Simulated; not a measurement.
# How well the gap of AgCl (Fm-3m) can be computed, part 2 of 3

Wanted: the gap of AgCl (Fm-3m) by functionals, hybrids and G0W0, carried to the basis limit, with what remains uncertain.

Density functionals, hybrids, G0W0, plane waves, PAW. Known limits of the many-body steps: not at the basis limit; d shell near the gap, gap tends to lie low; no spin-orbit coupling; coarse k mesh.

So far. Step 5 (HSE06): The gap stands +1.51 eV against PBE. Step 6 (PBE0): The gap stands +2.21 eV against PBE.

In doubt: one-shot GW on d or f shells is unsure (steps 9, 10, 11, 12), so the values of those runs are not to be relied on.

## (7) DDH-PBE0

Here the share of exact exchange is set once to one over ε∞ of the semilocal ground state, the screening that GW applies at long range.

This step: DFT, dielectric-dependent PBE0 (fraction 1/eps_inf of PBE), plane waves, PAW.

The input, input.yaml:

```yaml
crystal:
  lattice:
    - [0.0, 2.7985, 2.7985]
    - [2.7985, 0.0, 2.7985]
    - [2.7985, 2.7985, 0.0]
  atoms:
    - { symbol: Ag, position: [0.0, 0.0, 0.0] }
    - { symbol: Cl, position: [0.5, 0.5, 0.5] }
  host: atoms
kpoints:
  mp_grid: { grid: [4, 4, 4] }
  band_path:
    path:
      - [0.0, 0.0, 0.0]
      - [0.5, 0.0, 0.5]
      - [0.625, 0.25, 0.625]
      - [0.375, 0.375, 0.75]
      - [0.5, 0.5, 0.5]
      - [0.5, 0.25, 0.75]
      - [0.0375, 0.0375, 0.075]
    npoints: 1
hamiltonian:
  xc:
    exchange: pbe
    correlation: pbe
    exx: { coeff: inverse_dielectric }
scf:
  occupations: { method: fixed }
  n_extra_bands: 4
output:
  eigenvalues: true
```

Command:

```sh
dft run input.yaml --threads 3 --pin off --max-ram 92160MiB --backend cuda --events-out ev --progress --plain --runs-dir out --devices 1 --max-vram 13GiB  # rebuilt from the run's record
```

Numbers of over 12 decimals in the logs are rounded to 6 here.

Log:

```text
[...]
the fraction of exact exchange is that of a crystal of Ag1Cl1
GPUs: using 1 of 1 available (devices: 1).
[...]
a weight of exact exchange comes from the crystal, and the text's number only plans the run
Solving k-mesh 4×4×4 for the fraction of exact exchange
[...]
Internal energy: -8673.891289 eV  (E = F + TS)
E sigma→0 (E₀):  -8673.891289 eV
Fermi energy:    6.515255 eV
[...]
--- Band table (eV; the first three rows and the last of 8) ---
  k-point 0: bands = [... 9 lower, 3.8279, 4.3893, 4.3893, 4.3893, 9.1921, 19.1545, 19.1545, 19.1545]
  k-point 1: bands = [... 9 lower, 3.9866, 4.3670, 5.7272, 5.7272, 11.2164, 16.1949, 17.6012, 17.6012]
  k-point 2: bands = [... 9 lower, 4.1612, 4.5637, 6.5153, 6.5153, 12.5139, 15.0683, 16.0846, 16.0846]
  k-point 7: bands = [... 9 lower, 4.2746, 4.3407, 4.3407, 5.3143, 12.6195, 16.2124, 16.2124, 16.4415]
[key lines of the parts left out:]
Free energy (F): -8673.891289 eV
```

Run time: 22 s. Hardware: 1 × NVIDIA H100 80GB HBM3 (shared by 6 runs) with 3 threads of AMD EPYC 7R13 (Zen 3), shared host; peak memory 1.1 GiB; 26 s of CPU time.

Numbers from this step:

```yaml
gap: 2.677 eV
valence_top_at: L
conduction_bottom_at: Γ
least_direct_gap: 4.712 eV
exact_exchange_fraction: 0.1997
```

The gap stands +1.76 eV against PBE; the share of exchange is 0.200, one over an ε∞ of 5.0.

## (8) Dielectric tensor

ε∞ sets how strongly the crystal screens. Perturbation theory gives it with local fields and without a sum over empty bands.

This step: dielectric response by perturbation theory, PBE, plane waves, PAW.

The input, input.yaml:

```yaml
crystal:
  lattice:
    - [0.0, 2.7985, 2.7985]
    - [2.7985, 0.0, 2.7985]
    - [2.7985, 2.7985, 0.0]
  atoms:
    - { symbol: Ag, position: [0.0, 0.0, 0.0] }
    - { symbol: Cl, position: [0.5, 0.5, 0.5] }
kpoints:
  mp_grid: { grid: [6, 6, 6] }
hamiltonian:
  xc: pbe
scf:
  occupations: { method: fixed }
dielectric: {}
```

Log:

```text
GPUs: using 1 of 1 available (devices: 1).
[...]
GPU FFT provider: cuFFT
GPU libraries: cuBLAS 13.8.2, cuFFT 12.4.0, cuSOLVER 12.3.4
Crystal: 2 atoms, lattice volume = 43.833 Å³
Basis set: ecut = 420 eV, 869 PW (Γ), exchange–correlation on 54×54×54 points (8 copies of the dense FFT grid, shifted against one another)
Bands: 17, of which v1, the nominal top of the filled ones, is band 13 counted from 1 (12 counted from 0)
Symmetry: 48 space group operations
k-points: 30 of 216 (irreducible under 8 space group operations, time reversal used)
[...]
GPU buffer pool allocated for 19683 grid points (all kernels)
[...]
SCF iter   1: F=—  HF=-8670.896844 eV  |F-HF|=—  |Δ(HF+E_count)|=         —  Δρ=4.46e-4  dr2=4.75e-5  ethr=1.77e-3  ⟨swp⟩=4.9  Hψ=2137  notcnv=0  defer=53
[...]
SCF iter   7: F=-8670.897792 eV  HF=-8670.897792 eV  |F-HF|=3.64e-12  |Δ(HF+E_count)|=   1.47e-9  Δρ=3.05e-7  dr2=3.21e-11  ethr=1.00e-12  ⟨swp⟩=5.1  Hψ=1876  notcnv=0
SCF 1 converged in 7 iterations: F = -8670.897792 eV  dr2 = 3.21e-11
[...]
the response reads at least the filled bands of the reference SCF and the lowest empty band at each k-point, and that SCF's band table does not vouch for those bands. The notice of the band table in this run's record says why
[...]
DFPT response loops at Γ: preconditioner auto → none (the input reference at scf.mixing.eps_inf says where Resta's filter doesn't serve); β = 0.50; Broyden in place of MSR1
── the response to a field inside a basis, on 6×6×6 k-points: an SCF that follows is theirs, and a resumed run solves both again ──
[...]
GPU FFT provider: cuFFT
GPU libraries: cuBLAS 13.8.2, cuFFT 12.4.0, cuSOLVER 12.3.4
Bands: 14, of which v1, the nominal top of the filled ones, is band 13 counted from 1 (12 counted from 0)
k-points: 28 of 216 (irreducible under 12 space group operations)
[...]
GPU buffer pool allocated for 19683 grid points (all kernels)
GPU transforms: band sums: pruned to the plane-wave sphere, on 27×27×27
Eigensolver: Dense (28 Hₖ)
[...]
SCF 1 converged in 4 iterations: F = -8670.894374 eV  dr2 = 4.35e-8
[...]
SCF converged after 7 iterations
Free energy (F): -8670.897792 eV
[...]
Internal energy: -8670.897792 eV  (E = F + TS)
E sigma→0 (E₀):  -8670.897792 eV
Fermi energy:    7.647331 eV
[...]
--- Band table (eV; the first three rows and the last of 30) ---
  k-point 0: bands = [... 9 lower, 5.3514, 5.4413, 5.4413, 5.4413, 8.5670, 18.3619, 18.3619, 18.3619]
  k-point 1: bands = [... 9 lower, 5.3969, 5.6301, 6.4144, 6.4144, 9.6789, 16.4992, 17.6734, 17.6734]
  k-point 2: bands = [... 9 lower, 5.5658, 5.8336, 7.2831, 7.2831, 11.3291, 14.6223, 16.0024, 16.0024]
  k-point 29: bands = [... 9 lower, 5.7511, 5.7656, 5.7916, 6.4036, 11.2108, 15.4401, 15.7685, 16.5031]
--- Dielectric response (ions clamped): 3 representative field directions + reference, inside a basis on a mesh of 216 k-points (Σ response iterations 15) ---
  ε∞ (high-frequency dielectric tensor):
        5.006765    -0.000000     0.000000
       -0.000000     5.006765     0.000000
        0.000000     0.000000     5.006765
  Born effective charges Z* (e; rows j = field, columns β = displacement):
    site 0:
         1.45336   -0.00000   -0.00000
         0.00000    1.45336   -0.00000
        -0.00000    0.00000    1.45336
    site 1:
        -1.45336    0.00000    0.00000
        -0.00000   -1.45336    0.00000
         0.00000   -0.00000   -1.45336
  Z* charge neutrality: 6.735e-4 e pre-enforcement
  solved inside a basis spanned on kpoints, on 6×6×6 k-points, its susceptibility summed on 10×10×10: ε∞ is read to err by 1.2e-2, Z* by 2.0e-2 e (field_mesh: kpoints solves on kpoints); Z* is corrected for what the basis lacks
```

Run time: 15 s. Hardware: 1 × NVIDIA H100 80GB HBM3 (shared by 6 runs) with 3 threads; peak memory 1.1 GiB.

Numbers from this step:

```
stated error of ε∞ : 0.012
```

One over ε∞ averages 0.20, somewhat under the quarter of exact exchange in PBE0.

High-frequency dielectric tensor:

```
5.01 0.00 0.00
0.00 5.01 0.00
0.00 0.00 5.01
```

## (9) G0W0, 6×6×6 mesh, 46 empty bands, screening to 60 eV

G0W0 replaces the xc potential by the self-energy, built once from these orbitals. Only a window of levels is corrected, while the sums run over the empty bands that the input names.

This step: G0W0 on PBE, plane waves, PAW.

input.yaml: that of step 8 with these lines changed.

```diff
@@ -14,2 +14,7 @@
   occupations: { method: fixed }
-dielectric: {}
+gw:
+  n_empty_bands: 46
+  ecut_chi: 60
+  qp_bands: [v2, c2]
+  qp_kpoints: band_edges
+  screening: { model: contour_deformation }
```

Log:

```text
GPUs: using 1 of 1 available (devices: 1).
[...]
GPU FFT provider: cuFFT
GPU libraries: cuBLAS 13.8.2, cuFFT 12.4.0, cuSOLVER 12.3.4
Crystal: 2 atoms, lattice volume = 43.833 Å³
Basis set: ecut = 420 eV, 869 PW (Γ)
Bands: 17, of which v1, the nominal top of the filled ones, is band 13 counted from 1 (12 counted from 0)
Symmetry: 48 space group operations
[...]
k-points: 16 of 216
[...]
1    15     16.4992    -6.6795    -4.4016   -11.7448  0.7797    17.1675    17.1629  root
[...]
12    12      5.7654   -35.4541     5.8205   -28.6759  0.7355     4.7823     4.8076  root
    12    13      5.8327   -35.5138     5.9231   -28.6953  0.7270     4.9116     4.9373  root
    12    14     10.0686    -7.5201    -4.0676   -12.3420  0.8094    10.8296    10.8228  root
    12    15     15.6542    -8.7193    -3.7371   -13.0718  0.7994    16.2755    16.2696  root
[key lines of the parts left out:]
SCF converged after 6 iterations
Free energy (F): -8670.897795 eV
Fermi energy:    7.647295 eV
```

The job ended after 13 s (1 × NVIDIA H100 80GB HBM3 (shared by 6 runs) with 3 threads; peak memory 1 GiB).

Numbers from this step:

```yaml
bands_summed: 59
rpa_eps_infinity_on_this_mesh_eigenvalues: 4.891, 4.891, 4.891
plane_waves_in_the_screening_matrix: 59
g0w0_gap_on_the_mesh: 1.970 eV
k_of_the_valence_top: 0, 0, -0.5
k_of_the_conduction_bottom: 0, 0, 0
starting_gap_on_the_mesh: 0.9197 eV
least_direct_g0w0_gap_on_the_computed_points: 4.166 eV
```

The gap on the mesh goes from 0.92 eV to 1.97 eV, a correction of +1.05 eV. Between the two edge states, bare exchange in place of the xc potential would open the gap by 8.95 eV, and correlation takes back 7.90 eV.

## (10) G0W0, 6×6×6 mesh, 130 empty bands, screening to 120 eV

Another rung: the empty bands reach about as high as the screening cutoff, so the two stay in balance.

input.yaml: that of step 9 with these lines changed.

```diff
@@ -15,4 +15,4 @@
 gw:
-  n_empty_bands: 46
-  ecut_chi: 60
+  n_empty_bands: 130
+  ecut_chi: 120
   qp_bands: [v2, c2]
```

Log:

```text
GPUs: using 1 of 1 available (devices: 1).
[...]
GPU FFT provider: cuFFT
GPU libraries: cuBLAS 13.8.2, cuFFT 12.4.0, cuSOLVER 12.3.4
Crystal: 2 atoms, lattice volume = 43.833 Å³
Basis set: ecut = 420 eV, 869 PW (Γ)
Bands: 17, of which v1, the nominal top of the filled ones, is band 13 counted from 1 (12 counted from 0)
Symmetry: 48 space group operations
[...]
k-points: 16 of 216
[...]
1    15     16.4992    -6.6795    -4.6447   -11.7448  0.7784    16.9225    16.9198  root
[...]
12    12      5.7654   -35.4541     5.6146   -28.6759  0.7314     4.5623     4.6018  root
    12    13      5.8327   -35.5138     5.7102   -28.6953  0.7222     4.6834     4.7244  root
    12    14     10.0686    -7.5201    -4.3328   -12.3420  0.8075    10.5603    10.5576  root
    12    15     15.6542    -8.7193    -3.9528   -13.0718  0.7975    16.0560    16.0539  root
[key lines of the parts left out:]
SCF converged after 6 iterations
Free energy (F): -8670.897795 eV
Fermi energy:    7.647295 eV
```

Wall time 19 s (1 × NVIDIA H100 80GB HBM3 (shared by 6 runs) with 3 threads); peak memory 1.1 GiB; 31 s of CPU time.

Numbers from this step:

```yaml
bands_summed: 143
rpa_eps_infinity_on_this_mesh_eigenvalues: 4.865, 4.865, 4.865
plane_waves_in_the_screening_matrix: 137
g0w0_gap_on_the_mesh: 2.073 eV
k_of_the_valence_top: 0, 0, -0.5
k_of_the_conduction_bottom: 0, 0, 0
starting_gap_on_the_mesh: 0.9197 eV
least_direct_g0w0_gap_on_the_computed_points: 4.251 eV
```

Against the run with 6×6×6 mesh, 46 empty bands, screening to 60 eV, the gap moves by +0.10 eV.

## (11) G0W0, 6×6×6 mesh, 281 empty bands, screening to 200 eV

input.yaml: that of step 10 with these lines changed.

```diff
@@ -15,4 +15,4 @@
 gw:
-  n_empty_bands: 130
-  ecut_chi: 120
+  n_empty_bands: 281
+  ecut_chi: 200.0
   qp_bands: [v2, c2]
```

Log:

```text
GPUs: using 1 of 1 available (devices: 1).
[...]
GPU FFT provider: cuFFT
GPU libraries: cuBLAS 13.8.2, cuFFT 12.4.0, cuSOLVER 12.3.4
Crystal: 2 atoms, lattice volume = 43.833 Å³
Basis set: ecut = 420 eV, 869 PW (Γ)
Bands: 17, of which v1, the nominal top of the filled ones, is band 13 counted from 1 (12 counted from 0)
Symmetry: 48 space group operations
[...]
k-points: 16 of 216
[...]
GPU buffer pool allocated for 19683 grid points (all kernels)
[...]
SCF iter   1: F=—  HF=-8670.897055 eV  |F-HF|=—  |Δ(HF+E_count)|=         —  Δρ=4.49e-4  dr2=4.81e-5  ethr=1.77e-3  ⟨swp⟩=4.9  Hψ=1139  notcnv=0  defer=26
[...]
SCF iter   6: F=-8670.897795 eV  HF=-8670.897795 eV  |F-HF|=4.93e-10  |Δ(HF+E_count)|=   2.08e-8  Δρ=2.21e-6  dr2=1.63e-9  ethr=3.00e-11  ⟨swp⟩=4.4  Hψ=1132  notcnv=0
SCF 1 converged in 6 iterations: F = -8670.897795 eV  dr2 = 1.63e-9
[...]
G₀W₀ screening: q 1/16
[... further progress lines ...]
[...]
SCF converged after 6 iterations
Free energy (F): -8670.897795 eV
[...]
Internal energy: -8670.897795 eV  (E = F + TS)
E sigma→0 (E₀):  -8670.897795 eV
Fermi energy:    7.647295 eV
[...]
--- Band table (eV; the first three rows and the last of 16) ---
  k-point 0: bands = [... 9 lower, 5.3514, 5.4413, 5.4413, 5.4413, 8.5670, 18.3619, 18.3619, 18.3619]
  k-point 1: bands = [... 9 lower, 5.3968, 5.6300, 6.4143, 6.4143, 9.6789, 16.4992, 17.6734, 17.6734]
  k-point 2: bands = [... 9 lower, 5.5657, 5.8336, 7.2831, 7.2831, 11.3291, 14.6223, 16.0024, 16.0024]
  k-point 15: bands = [... 9 lower, 5.7510, 5.7656, 5.7915, 6.4035, 11.2108, 15.4401, 15.7685, 16.5031]
[...]
0    12      5.4413   -20.8913     3.0398   -16.8080  0.7322     4.3706     4.3977  root
     0    13      5.4413   -20.8913     3.0398   -16.8080  0.7322     4.3706     4.3977  root
     0    14      8.5670    -8.1301    -3.9718   -12.2572  0.8101     8.7225     8.7222  root
     0    15     18.3619    -7.7491    -4.8247   -13.0889  0.7702    18.8799    18.8771  root
     1    12      6.4143   -28.2658     3.9839   -23.1869  0.7407     5.2890     5.3194  root
     1    13      6.4143   -28.2658     3.9839   -23.1869  0.7407     5.2890     5.3194  root
     1    14      9.6789    -9.2056    -3.9549   -13.3566  0.8002     9.8753     9.8749  root
     1    15     16.4992    -6.6795    -4.7231   -11.7448  0.7806    16.8429    16.8414  root
     2    12      7.2831   -29.5713     3.8255   -24.6852  0.7526     6.1999     6.2225  root
     2    13      7.2831   -29.5713     3.8255   -24.6852  0.7526     6.1999     6.2225  root
     2    14     11.3291    -8.2909    -4.2142   -12.7493  0.7953    11.5741    11.5733  root
     2    15     14.6223    -7.4889    -5.0091   -12.8705  0.7630    14.9969    14.9949  root
     3    12      7.6473   -30.2484     3.7846   -25.4210  0.7566     6.5846     6.6046  root
     3    13      7.6473   -30.2484     3.7846   -25.4210  0.7566     6.5846     6.6046  root
     3    14     11.9563    -5.6310    -4.0255    -9.7927  0.8130    12.0927    12.0924  root
     3    15     14.0390    -9.8990    -5.6136   -16.0108  0.7256    14.5414    14.5372  root
     6    12      7.0989   -30.4033     4.0597   -25.2528  0.7510     5.9824     6.0082  root
     6    13      7.1867   -29.9710     3.9534   -24.9415  0.7515     6.0863     6.1106  root
     6    14     12.3376    -8.0680    -4.5638   -12.9946  0.7862    12.7026    12.7004  root
     6    15     13.4103    -7.3110    -4.5600   -12.1977  0.7829    13.7389    13.7370  root
     7    12      6.6238   -30.3065     4.2341   -24.9600  0.7438     5.4815     5.5114  root
     7    13      7.5955   -30.2840     3.8158   -25.4200  0.7562     6.5268     6.5473  root
     7    14     12.4539    -8.6980    -4.4357   -13.4419  0.7822    12.7636    12.7621  root
     7    15     13.5549    -7.2473    -4.8079   -12.4443  0.7758    13.9467    13.9440  root
[...]
10    12      6.2342   -30.7435     4.5485   -25.0545  0.7352     5.0579     5.0937  root
    10    13      6.2388   -32.7091     4.8952   -26.6499  0.7333     5.0364     5.0747  root
    10    14     10.8529    -8.0582    -4.5078   -12.9767  0.7989    11.2658    11.2636  root
    10    15     15.1480    -7.6308    -4.4918   -12.4219  0.7809    15.4487    15.4474  root
    12    12      5.7654   -35.4541     5.5248   -28.6759  0.7309     4.4654     4.5119  root
    12    13      5.8327   -35.5138     5.6161   -28.6953  0.7212     4.5810     4.6303  root
    12    14     10.0686    -7.5201    -4.4354   -12.3420  0.8069    10.4567    10.4550  root
    12    15     15.6542    -8.7193    -4.0188   -13.0718  0.7967    15.9896    15.9879  root
```

Wall time 42 s (1 × NVIDIA H100 80GB HBM3 (shared by 6 runs) with 3 threads); peak memory 1.4 GiB; 65 s of CPU time.

Numbers from this step:

- bands summed: 294
- RPA ε∞ on this mesh (eigenvalues): 4.855, 4.855, 4.855
- plane waves in the screening matrix: 283
- q-points in the mesh: 216
- G0W0 gap on the mesh: 2.118 eV
- k of the valence top: 0, 0, -0.5
- k of the conduction bottom: 0, 0, 0
- starting gap on the mesh: 0.9197 eV
- Z at the valence top: 0.7566
- Z at the conduction bottom: 0.8101
- least direct G0W0 gap on the computed points: 4.325 eV

Against the run with 6×6×6 mesh, 130 empty bands, screening to 120 eV, the gap moves by +0.04 eV.

Limits: finite bands, cutoff and mesh; d shell near the gap, gap tends to lie low; no spin-orbit coupling; coarse k mesh. v1 is the top filled band, c1 the lowest empty one. Levels before and after the correction, in eV, zero at the valence-band top of each column:

```
           conduction bottom  valence top
Kohn-Sham               0.92         0.00
     G0W0               2.12         0.00
```

```
                      level  occupation  energy (eV)
Kohn-Sham           Γ v2-v1           2       -2.206
Kohn-Sham              Γ c1           0        0.920
Kohn-Sham              Γ c2           0       10.715
Kohn-Sham  (0 0 -0.5) v2-v1           2        0.000
Kohn-Sham     (0 0 -0.5) c1           0        4.309
Kohn-Sham     (0 0 -0.5) c2           0        6.392
     G0W0           Γ v2-v1           2       -2.207
     G0W0              Γ c1           0        2.118
     G0W0              Γ c2           0       12.273
     G0W0  (0 0 -0.5) v2-v1           2        0.000
     G0W0     (0 0 -0.5) c1           0        5.488
     G0W0     (0 0 -0.5) c2           0        7.933
```

The parts of the quasiparticle energy at the two band edges (eV; QP = start + Σx + Σc − Vxc):

```
      run               edge  start      Σx     Σc     Vxc     Z    QP
 59 bands        valence top   7.65  -30.25   4.27  -25.42  0.76  7.09
 59 bands  conduction bottom   8.57   -8.13  -3.64  -12.26  0.81  9.06
143 bands        valence top   7.65  -30.25   3.95  -25.42  0.76  6.77
143 bands  conduction bottom   8.57   -8.13  -3.85  -12.26  0.81  8.85
294 bands        valence top   7.65  -30.25   3.78  -25.42  0.76  6.60
294 bands  conduction bottom   8.57   -8.13  -3.97  -12.26  0.81  8.72
```

## (12) G0W0@PBE, 4×4×4 mesh, 130 empty bands, screening to 120 eV

Only the mesh changes. It samples the long-range screening, which converges on its own terms. Bands and cutoff differ from the step before, so it is read against an earlier run that matches them.

input.yaml, the sections that differ from step 11:

```yaml
kpoints:
  mp_grid: { grid: [4, 4, 4] }
gw:
  n_empty_bands: 130
  ecut_chi: 120
  qp_bands: [v2, c2]
  qp_kpoints: band_edges
  screening: { model: contour_deformation }
# crystal, hamiltonian, scf: as in step 11
```

Log:

```text
GPUs: using 1 of 1 available (devices: 1).
[...]
GPU FFT provider: cuFFT
GPU libraries: cuBLAS 13.8.2, cuFFT 12.4.0, cuSOLVER 12.3.4
Crystal: 2 atoms, lattice volume = 43.833 Å³
Basis set: ecut = 420 eV, 869 PW (Γ)
Bands: 17, of which v1, the nominal top of the filled ones, is band 13 counted from 1 (12 counted from 0)
Symmetry: 48 space group operations
[...]
k-points: 8 of 64
[...]
1    15     15.4399    -6.7763    -4.7144   -11.9068  0.7791    15.8580    15.8560  root
[...]
6    12      5.7669   -35.4612     5.6259   -28.6742  0.7312     4.5673     4.6058  root
     6    13      5.8353   -35.5273     5.7203   -28.6952  0.7232     4.6838     4.7236  root
     6    14     10.0701    -7.4582    -4.4044   -12.3403  0.8042    10.5505    10.5478  root
     6    15     15.6582    -8.7011    -3.9844   -13.0674  0.7935    16.0424    16.0401  root
[key lines of the parts left out:]
SCF converged after 6 iterations
Free energy (F): -8670.886922 eV
Fermi energy:    7.654004 eV
```

Run time: 7.7 s. Hardware: 1 × NVIDIA H100 80GB HBM3 (shared by 6 runs) with 3 threads; peak memory 1 GiB.

This step gave:

- bands summed: 143
- RPA ε∞ on this mesh (eigenvalues): 5.164, 5.164, 5.164
- plane waves in the screening matrix: 137
- G0W0 gap on the mesh: 2.073 eV
- k of the valence top: 0, 0, -0.5
- k of the conduction bottom: 0, 0, 0
- starting gap on the mesh: 0.9165 eV
- least direct G0W0 gap on the computed points: 4.254 eV

Against the run with 6×6×6 mesh, 130 empty bands, screening to 120 eV, the gap moves by +0.000 eV.

(Continued in part 3 of 3.)

[Paths, hosts, dates, memory and timing lines, banners, echoed tables and standing remarks are left out of the program output.]

[Logs are printed without paths, hosts, clocks, repeated set-up lines and the standing remarks that a program may print on its own settings, such as how far it seeks lower states.]

[Runs of the session that timed out or met a known fault of the program may be left out.]

[Cells called generated may have been cut or substituted from an entry of the Crystallography Open Database or the Materials Project.]

[Hosts, paths, dates, database ids (printed as entryN), source tags and the programs' standing remarks are cut or masked in the printed files.]
